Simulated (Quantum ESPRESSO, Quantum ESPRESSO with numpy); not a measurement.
## TiO2 (Anatase): band edges, effective masses and transport

It takes space group I4_1/amd (No. 141, tetragonal). The conventional cell has a = 3.772 Å, b = 3.772 Å, c = 9.551 Å, α = 90.00°, β = 90.00°, γ = 90.00°. Nearest to Ti lie 6 O at 1.93 to 1.98 Å. O has 3 Ti at 1.93 to 1.98 Å nearest. Farther neighbours and most contacts between anions are not listed.

```
CELL_PARAMETERS angstrom
-1.88615 1.88615 4.77534
1.88615 -1.88615 4.77534
1.88615 1.88615 -4.77534
ATOMIC_POSITIONS crystal
Ti 0.00000 0.00000 0.00000
Ti 0.75000 0.25000 0.50000
O 0.20762 0.20762 0.00000
O 0.95762 0.45762 0.50000
O 0.54238 0.04238 0.50000
O 0.79238 0.79238 0.00000
```

```yaml
method: DFT PBEsol, scalar-relativistic, plane waves, GBRV ultrasoft pseudopotentials
program: Quantum ESPRESSO 7.5 and Quantum ESPRESSO with numpy post-processing
settings_of_one_run: cutoff 45 Ry, 8×8×8 k-mesh, fixed occupations, SCF threshold 1.00e-11 Ry
cost: 8 runs, 11 min in all on 4 MPI ranks of Arm Neoverse V1, shared host (the runs of this entry)
notes: Semilocal functionals usually give gaps that are too small, and light masses that are too light along with them.
gap: 2.101 eV, indirect
valence_band_maximum: Γ–X at 0.87
conduction_band_minimum: Γ
electron_masses_m: 0.394, 0.394, 3.86
hole_masses_m: 0.899, 1.71, 2.24
hole_valleys: 4
seebeck_coefficient_at_300_k_n_type_1e19_cm_minus3_x_y_z: -281, -281, -281 µV/K
seebeck_coefficient_at_300_k_p_type_1e19_cm_minus3_x_y_z: 475, 475, 468 µV/K
```

TiO2 (Anatase) has an indirect gap of 2.10 eV at this level, from Γ–X at 0.87 to Γ, with conductivity masses of 0.56 mₑ (from the curvature) for electrons and 1.4 mₑ for holes. The conduction valley is strongly anisotropic: its heaviest mass is 9.8 times its lightest.

[Launcher and loader lines and one remark on files are left out of these logs.]

[Logs are printed without paths, hosts, clocks, repeated set-up lines and the standing remarks that a program may print on its own settings, such as how far it seeks lower states.]

[Hosts, paths, dates, database ids (printed as entryN), source tags and the programs' standing remarks are cut or masked in the printed files.]
